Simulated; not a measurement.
Computed results, one entry a study.

```
MgH2 (Fm-3m): the cell at rest
1.0
     0.00000    2.36448    2.36448
     2.36448    0.00000    2.36448
     2.36448    2.36448    0.00000
Mg H
1 2
Direct
  0.00000 0.00000 0.00000
  0.75000 0.75000 0.75000
  0.25000 0.25000 0.25000
# method: DFT PBEsol, scalar-relativistic, plane waves, norm-conserving pseudopotentials
# program: unnamed code
# settings of one run: cutoff 1142.88 eV, 16×16×16 k-mesh, Methfessel-Paxton occupations, smearing width 0.15 eV
# cost: 3 runs, 14 s in all on 4 threads of Arm Neoverse V2, shared host (the runs of this entry)
# space group after relaxation (within 0.01 Å): Fm-3m
# lattice constant a: 4.729 Å
# lattice constant b: 4.729 Å
# lattice constant c: 4.729 Å
# volume per atom: 8.81 Å³
```

[Logs are printed without paths, hosts, clocks, repeated set-up lines and the standing remarks that a program may print on its own settings, such as how far it seeks lower states.]

[Hosts, paths, dates, database ids (printed as entryN), source tags and the programs' standing remarks are cut or masked in the printed files.]
